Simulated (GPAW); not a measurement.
# Core-hole calculation of the Zr L₃ edge in Zr on a Y site in YAlSi

What would an atomic-resolution core-loss or X-ray measurement see at and around this defect? System: Zr on a Y site in YAlSi.

Method: X-ray absorption from dipole matrix elements to empty bands, plane-wave PAW PBE, in GPAW 26.7.0.

## Step 1: The starting structure

The cell holds 18 atoms: 1 Zr, 5 Y, 6 Si and 6 Al. Its edges and angles: a = 6.967 Å, b = 7.901 Å, c = 7.901 Å, α = 81.3°, β = 64.2°, γ = 64.2°. It derives from YAlSi. Zr on a Y site, neutral, in a 18-site supercell of YAlSi.

## Step 2: Relaxation

The cell was built by hand, so its atoms are relaxed first: near-edge features follow bond lengths closely.

The input, relax.py:

```python
import numpy as np
from ase import Atoms
from ase.parallel import parprint, paropen
from gpaw import GPAW, PW, FermiDirac, Mixer, MixerDif, setup_paths
from ase.optimize import BFGS

atoms = Atoms('ZrY5Si6Al6',
    cell=[[-3.99476, 0, -5.7085],
     [-5.99214, -5.14915, 0],
     [-5.99214, 5.14915, 0]],
    scaled_positions=[[0.7498432, 0.7187022, 0.1134828],
     [0.75, 0.0558, 0.4442],
     [0.75, 0.3891333, 0.7775333],
     [0.25, 0.2775333, 0.8891333],
     [0.25, 0.6108667, 0.2224667],
     [0.25, 0.9442, 0.5558],
     [0.7514061, 0.0161605, 0.814947],
     [0.7533259, 0.3515336, 0.1518322],
     [0.7419424, 0.6878123, 0.4861799],
     [0.2567395, 0.9863167, 0.1830699],
     [0.25, 0.3174667, 0.5158667],
     [0.25, 0.6508, 0.8492],
     [0.0048589, 0.9965384, 0.9976596],
     [0, 0.3333333, 0.3333333],
     [0.0017281, 0.6636657, 0.6699438],
     [0.5027829, 0.1648272, 0.1656569],
     [0.5, 0.5, 0.5],
     [0.500403, 0.8307846, 0.8301491]],
    magmoms=[0.5, 0.0, 0.0, 0.0, 0.0, 0.0, 0.0, 0.0, 0.0, 0.0, 0.0, 0.0, 0.0, 0.0, 0.0, 0.0, 0.0, 0.0],
    pbc=True)
atoms.calc = GPAW(legacy_gpaw=True, mode=PW(400, force_complex_dtype=True), xc='PBE', setups={},
    kpts={'size': (3, 3, 3), 'gamma': True}, occupations=FermiDirac(0.08),
    charge=0, mixer=MixerDif(0.05, 8, 50), maxiter=150,
    convergence={'density': 0.0001, 'eigenstates': 1e-6}, txt='relax.txt')
steps = []
opt = BFGS(atoms, logfile='-')
opt.attach(lambda: steps.append([atoms.get_potential_energy(), float(np.linalg.norm(atoms.get_forces(), axis=1).max())]))
done = opt.run(fmax=0.06, steps=35)
out = dict(done=bool(done), steps=steps, frac=atoms.get_scaled_positions().tolist())
import json
with paropen('out.json', 'w') as f:
    json.dump(out, f)
```

On the command line:

```console
$ OMP_NUM_THREADS=1 mpirun -n 4 gpaw python relax.py
```

Numbers of over 12 decimals in the logs are rounded to 6 here.

Output:

```text
Input parameters:
  convergence: {density: 0.0001,
                eigenstates: 1e-06}
  kpts: {gamma: True,
         size: (3, 3, 3)}
  maxiter: 150
  mixer: {backend: pulay,
          beta: 0.05,
          method: difference,
          nmaxold: 8,
          weight: 50}
  mode: {ecut: 400.0,
         force_complex_dtype: True,
         name: pw}
  occupations: {fixmagmom: False,
                name: fermi-dirac,
[...]
16 Al    0.00738    0.00915    0.00722
 17 Al    0.01398   -0.00777    0.00581
Step     Time          Energy          fmax
BFGS:    0 01:01:29      -96.773720        0.541289
BFGS:    1 01:02:45      -96.795422        0.460013
BFGS:    2 01:04:31      -96.859733        0.132037
BFGS:    3 01:05:06      -96.861440        0.124310
[...]
BFGS:    7 01:10:20      -96.870036        0.104534
BFGS:    8 01:11:43      -96.873572        0.027248
[key lines of the parts left out:]
Converged after 10 iterations.
Dipole moment: (-1.088557, -1.990223, -0.204544) |e|*Ang
Free energy:    -96.873572
Fermi level: 7.91057
```

Wall time 13 min (4 MPI ranks of Arm Neoverse V1, shared host); peak memory 0.69 GiB.

In 8 steps the energy fell by 100 meV (energies extrapolated to zero smearing) and the largest force to 0.027 eV/Å. Atom 9 (Si; the text counts from 1, the script from 0) is among those that moved most, by 0.08 Å.

## Step 3: Ground state of the crystal

A plain self-consistent run shows whether there is a gap and which moments survive; both decide the set-up of the core-hole run.

The input, scf.py:

```python
import numpy as np
from ase import Atoms
from ase.parallel import parprint, paropen
from gpaw import GPAW, PW, FermiDirac, Mixer, MixerDif, setup_paths
from gpaw.test import gen
setup_paths.insert(0, '.')
gen('Zr', name='nch2p', xcname='PBE', corehole=(2, 1, 0), write_xml=True)
from gpaw.mpi import world
world.barrier()

atoms = Atoms('ZrY5Si6Al6',
    cell=[[-3.99476, 0, -5.7085],
     [-5.99214, -5.14915, 0],
     [-5.99214, 5.14915, 0]],
    scaled_positions=[[0.7507463, 0.7262991, 0.1068773],
     [0.7522612, 0.0557504, 0.4459348],
     [0.749212, 0.386963, 0.7775882],
     [0.2488193, 0.2783835, 0.888876],
     [0.2507531, 0.6112058, 0.2223538],
     [0.2525803, 0.9440906, 0.5546126],
     [0.7508894, 0.0125806, 0.8201661],
     [0.7532801, 0.3578411, 0.1480969],
     [0.7481949, 0.6848644, 0.4754073],
     [0.2607081, 0.9778807, 0.1814712],
     [0.2507729, 0.3166434, 0.5162642],
     [0.240756, 0.6511849, 0.8553044],
     [0.9996482, 0.9988102, 0.002018],
     [0.0011693, 0.332252, 0.3340184],
     [0.9975648, 0.6659989, 0.669105],
     [0.5038279, 0.1646338, 0.1667055],
     [0.5001407, 0.4992913, 0.5012219],
     [0.5019461, 0.8309353, 0.8342688]],
    magmoms=[0.5, 0.0, 0.0, 0.0, 0.0, 0.0, 0.0, 0.0, 0.0, 0.0, 0.0, 0.0, 0.0, 0.0, 0.0, 0.0, 0.0, 0.0],
    pbc=True)
atoms.calc = calc = GPAW(legacy_gpaw=True, mode=PW(400, force_complex_dtype=True), xc='PBE', setups={0: 'nch2p'},
    kpts={'size': (3, 2, 2), 'gamma': True}, occupations=FermiDirac(0.05),
    charge=0, mixer=MixerDif(0.05, 8, 50), maxiter=150,
    convergence={'density': 0.0001, 'eigenstates': 1e-6}, txt='scf.txt')
energy = atoms.get_potential_energy() + calc.get_reference_energy()
ef = calc.get_fermi_level()
out = dict(energy=energy, fermi=ef, forces=atoms.get_forces().tolist(), magmoms=atoms.get_magnetic_moments().tolist())
parprint(f'all-electron energy {energy:.4f} eV, Fermi level {ef:.4f} eV')
ev = np.array([[calc.get_eigenvalues(k, s) for k in range(len(calc.get_ibz_k_points()))] for s in range(calc.get_number_of_spins())])
out['homo'], out['lumo'], out['counts'] = ev[ev < ef].max(), ev[ev > ef].min(), sorted(set((ev < ef).sum((0, 2)).tolist()))
out['filled'] = (ev[:, 0] < ef).sum(1).tolist()
import json
with paropen('out.json', 'w') as f:
    json.dump(out, f)
```

On the command line:

```console
$ OMP_NUM_THREADS=1 mpirun -n 4 gpaw python scf.py
```

Output:

```text
Input parameters:
  convergence: {density: 0.0001,
                eigenstates: 1e-06}
  kpts: {gamma: True,
         size: (3, 2, 2)}
  maxiter: 150
  mixer: {backend: pulay,
          beta: 0.05,
          method: difference,
          nmaxold: 8,
          weight: 50}
  mode: {ecut: 400.0,
         force_complex_dtype: True,
         name: pw}
  occupations: {fixmagmom: False,
                name: fermi-dirac,
                width: 0.05}
  setups: {0: nch2p}
  xc: PBE

Initialize ...

[... PAW data sets ...]

Reference energy: -645289.097026  # eV

Spin-polarized calculation.
Initial magnetic moment: 0.500000

[... convergence settings ...]
Symmetries present (total): 1
  [... symmetry matrices ...]

12 k-points: 3 x 2 x 2 Monkhorst-Pack grid + [0.000000,1/4,1/4]
8 k-points in the irreducible part of the Brillouin zone
       k-points in crystal coordinates                weights
   0:     0.00000000    0.00000000    0.00000000          1/12
   1:     0.00000000    0.00000000    0.50000000          1/12
   2:     0.00000000    0.50000000    0.00000000          1/12
   3:     0.00000000    0.50000000    0.50000000          1/12
   4:     0.33333333    0.00000000    0.00000000          2/12
   5:     0.33333333    0.00000000    0.50000000          2/12
   6:     0.33333333    0.50000000    0.00000000          2/12
   7:     0.33333333    0.50000000    0.50000000          2/12

Wave functions: Plane wave expansion
  Cutoff energy: 400.000 eV
  Number of coefficients (min, max): 6391, 6408
  Pulay-stress correction: 0.000000 eV/Ang^3 (de/decut=0.000000)
  Using FFTW library
  Wavefunction extrapolation:
    Improved wavefunction reuse through dual PAW basis

Occupation numbers: Fermi-Dirac:
  width: 0.0500  # eV

Eigensolver
   Davidson(niter=2)

Densities:
  Coarse grid: 35*40*40 grid
  Fine grid: 70*80*80 grid
  Total Charge: 0.000000

Density mixing:
  Method: difference
  Backend: pulay
  Linear mixing parameter: 0.05
  old densities: 8
  Width of damping distribution: 1.1
  Damping of long wavelength oscillations: 50

[... Hamiltonian set-up ...]
Number of atoms: 18
Number of atomic orbitals: 126
Number of bands in calculation: 70
Number of valence electrons: 109
Bands to converge: occupied

... initialized

Initializing position-dependent things.

Density initialized from atomic densities
Creating initial wave functions:
  70 bands from LCAO basis set

                      Y      Al
                Si       Si

              Y       SY
          Al    YSi Al    Y  Al

              Si        Si
          Al      Zr

            Al

Atomic positions and initial magnetic moments

Positions:
   0 Zr    -7.991561   -3.189496   -4.285635    ( 0.0000,  0.0000,  0.5000)
   1 Y     -6.011271    2.009118   -4.294283    ( 0.0000,  0.0000,  0.0000)
   2 Y     -9.971076    2.011388   -4.276877    ( 0.0000,  0.0000,  0.0000)
   3 Y     -7.988356    3.143517   -1.420385    ( 0.0000,  0.0000,  0.0000)
   4 Y     -5.996504   -2.002257   -1.431424    ( 0.0000,  0.0000,  0.0000)
   5 Y     -9.989437   -2.005481   -1.441855    ( 0.0000,  0.0000,  0.0000)
   6 Si    -7.989558    4.158379   -4.286452    ( 0.0000,  0.0000,  0.0000)
[...]
15 Al    -3.998103    0.010667   -2.876102    ( 0.0000,  0.0000,  0.0000)
  16 Al    -7.993157    0.009941   -2.855053    ( 0.0000,  0.0000,  0.0000)
  17 Al   -11.983290    0.017165   -2.865359    ( 0.0000,  0.0000,  0.0000)

Unit cell:
           periodic     x           y           z      points  spacing
  1. axis:    yes   -3.994760    0.000000   -5.708500    35     0.1631
  2. axis:    yes   -5.992140   -5.149150    0.000000    40     0.1777
  3. axis:    yes   -5.992140    5.149150    0.000000    40     0.1777

  Lengths:   6.967430   7.900600   7.900600
  Angles:   81.346081  64.224221  64.224221

Effective grid spacing dv^(1/3) = 0.1846

[...]
iter:  16   -97.337924c  -5.32  -3.60    -0.0000
iter:  17   -97.337898c  -5.92  -3.72    -0.0000
iter:  18   -97.337897c  -6.98c -4.09c   -0.0000

Converged after 18 iterations.

Dipole moment: (-1.091427, -2.002284, -0.223912) |e|*Ang

Total magnetic moment: (0.000000, 0.000000, -0.000000)
Local magnetic moments:
   0 Zr ( 0.000000,  0.000000, -0.000001)
   1 Y  ( 0.000000,  0.000000, -0.000000)
   2 Y  ( 0.000000,  0.000000, -0.000000)
   3 Y  ( 0.000000,  0.000000, -0.000000)
   4 Y  ( 0.000000,  0.000000,  0.000001)
   5 Y  ( 0.000000,  0.000000,  0.000000)
   6 Si ( 0.000000,  0.000000,  0.000000)
   7 Si ( 0.000000,  0.000000,  0.000000)
   8 Si ( 0.000000,  0.000000,  0.000000)
   9 Si ( 0.000000,  0.000000,  0.000000)
  10 Si ( 0.000000,  0.000000, -0.000000)
  11 Si ( 0.000000,  0.000000,  0.000000)
  12 Al ( 0.000000,  0.000000,  0.000000)
  13 Al ( 0.000000,  0.000000, -0.000000)
  14 Al ( 0.000000,  0.000000,  0.000000)
  15 Al ( 0.000000,  0.000000,  0.000000)
  16 Al ( 0.000000,  0.000000, -0.000000)
  17 Al ( 0.000000,  0.000000,  0.000000)

Energy contributions relative to reference atoms: (reference = -645289.097026)

Kinetic:        +66.370073
Potential:      -48.731530
External:        +0.000000
XC:            -114.067042
Entropy (-ST):   -0.039531
Local:           -0.889632
SIC:             +0.000000
--------------------------
Free energy:    -97.357662
Extrapolated:   -97.337897

Spin contamination: 0.000005 electrons
Showing only first 2 kpts
                      Up                     Down
 Kpt  Band  Eigenvalues  Occupancy  Eigenvalues  Occupancy
  0    52      7.15295    1.00000      7.15295    1.00000
  0    53      7.37329    0.99964      7.37329    0.99964
  0    54      7.38894    0.99951      7.38894    0.99951
  0    55      7.47614    0.99720      7.47614    0.99720

  1    52      7.54817    0.98826      7.54817    0.98826
  1    53      7.80906    0.31332      7.80906    0.31332
  1    54      8.24494    0.00007      8.24494    0.00007
  1    55      8.58533    0.00000      8.58533    0.00000

Fermi level: 7.76983

No gap
No difference between direct/indirect transitions

Forces in eV/Ang:
  0 Zr    0.00065    0.14530    0.00031
  1 Y    -0.03107    0.10336    0.01032
  2 Y     0.04178    0.09526   -0.00797
  3 Y     0.04751   -0.05585   -0.01121
  4 Y     0.01606   -0.11691    0.00290
  5 Y    -0.04831   -0.06000    0.00547
  6 Si   -0.01022   -0.08833    0.00616
[...]
15 Al   -0.00526   -0.02576    0.03289
 16 Al    0.01527    0.01359    0.01616
 17 Al    0.01340   -0.02640    0.05773
Scalar-relativistic atomic PBE calculation for Zr (Zirconium, Z=40)
Core hole in 2p state (2p occupation: 6.0)
750 radial gridpoints.
|------------------------------------------------|
|------------------------------------------------|
[... the atom generator's iteration count ...]

Energy contributions:
-------------------------
Kinetic:    +3697.356999
XC:          -113.874812
Potential:  -7181.004643
-------------------------
Total:      -3597.522456

state      eigenvalue         ekin         rmax
-----------------------------------------------
1s^2.0 :  -654.617466   831.358724        0.024
2s^2.0 :   -90.722655   166.834672        0.137
2p^6.0 :   -80.942409   161.053569        0.109
3s^2.0 :   -14.868161    42.914655        0.408
3p^6.0 :   -11.674578    39.551555        0.402
3d^10.0:    -6.420682    34.317204        0.347
4s^2.0 :    -2.002043     8.963425        1.078
4p^6.0 :    -1.193129     7.088023        1.180
4d^2.0 :    -0.132306     2.901221        1.595
5s^2.0 :    -0.163087     1.040343        3.155
5p^0.0 :    -0.054032     0.527201        4.133
-----------------------------------------------
(units: Bohr and Hartree)

Generating PAW setup
Kinetic energy of the core from tauc = 3693.204002
Cutoffs:
rc(s)=2.500
rc(p)=2.520
rc(d)=2.350
rc(vbar)=2.400
rc(comp)=2.370
rc(nct)=2.520

Kinetic energy of the core states: 3629.018882
Charge: 0.0
Core electrons: 28.0
Valence electrons: 12.0
Pseudo-core charge: 0.001344
Shape function alpha=1.780
Pseudo-electron charge 7.294080
state    eigenvalue         norm
--------------------------------
4s(2) :    -2.002043     0.558495
5s(2) :    -0.163087     0.972622
4p(6) :    -1.193129     0.434398
5p(0) :    -0.054032     0.977155
4d(2) :    -0.132306     0.812057
*d    :     0.867694
--------------------------------

Diagonalizing with gridspacing h=0.050

state   all-electron     PAW
-------------------------------
4s:      -2.002043    -2.002539
4p:      -1.193129    -1.193849
4d:      -0.132306    -0.132763
*f:                    0.061535
-------------------------------
all-electron energy -645386.4349 eV, Fermi level 7.7698 eV
```

Run time: 91 s. Hardware: 4 MPI ranks; peak memory 0.61 GiB.

The mesh shows no gap, so the system is treated as a metal and the core electron is put at the Fermi level (neutral cell).

## Step 4: Reference energy of the cell

The photon energy needs a difference of total energies, so the cell and mesh of the coming hole run are first run without a hole.

Changes to scf.py since step 3:

```diff
@@ -35,3 +35,3 @@
 atoms.calc = calc = GPAW(legacy_gpaw=True, mode=PW(400, force_complex_dtype=True), xc='PBE', setups={0: 'nch2p'},
-    kpts={'size': (3, 2, 2), 'gamma': True}, occupations=FermiDirac(0.05),
+    kpts={'size': (3, 2, 2), 'gamma': True}, occupations=FermiDirac(0.1),
     charge=0, mixer=MixerDif(0.05, 8, 50), maxiter=150,
```

Output:

```text
Input parameters:
  convergence: {density: 0.0001,
                eigenstates: 1e-06}
  kpts: {gamma: True,
         size: (3, 2, 2)}
  maxiter: 150
  mixer: {backend: pulay,
          beta: 0.05,
          method: difference,
          nmaxold: 8,
          weight: 50}
  mode: {ecut: 400.0,
         force_complex_dtype: True,
         name: pw}
  occupations: {fixmagmom: False,
                name: fermi-dirac,
[...]
5s(2) :    -0.163087     0.972622
4p(6) :    -1.193129     0.434398
5p(0) :    -0.054032     0.977155
4d(2) :    -0.132306     0.812057
*d    :     0.867694
--------------------------------

Diagonalizing with gridspacing h=0.050

state   all-electron     PAW
-------------------------------
4s:      -2.002043    -2.002539
4p:      -1.193129    -1.193849
4d:      -0.132306    -0.132763
*f:                    0.061535
-------------------------------
all-electron energy -645386.4399 eV, Fermi level 7.7997 eV
[key lines of the parts left out:]
Converged after 17 iterations.
Dipole moment: (-1.095505, -2.004074, -0.224667) |e|*Ang
Free energy:    -97.409614
Fermi level: 7.79972
```

Elapsed: 87 s, on 4 MPI ranks; peak memory 0.61 GiB.

Reference energy: -645386.440 eV with the cores included.

(Continued in part 2 of 3.)

[Banner, clock and machine lines of the logs are left out without a mark of their own.]

[Logs are printed without paths, hosts, clocks, repeated set-up lines and the standing remarks that a program may print on its own settings, such as how far it seeks lower states.]

[Hosts, paths, dates, database ids (printed as entryN), source tags and the programs' standing remarks are cut or masked in the printed files.]

[Lists of maxima count a maximum above −3 eV only where it reaches 4 % of the highest in the window and stands out from its surroundings by 2 % of it (1.5 % where it reaches 55 %); shoulders and weaker maxima are passed over, and of the rest the first, up to two pre-edge ones and the few strongest are named.]
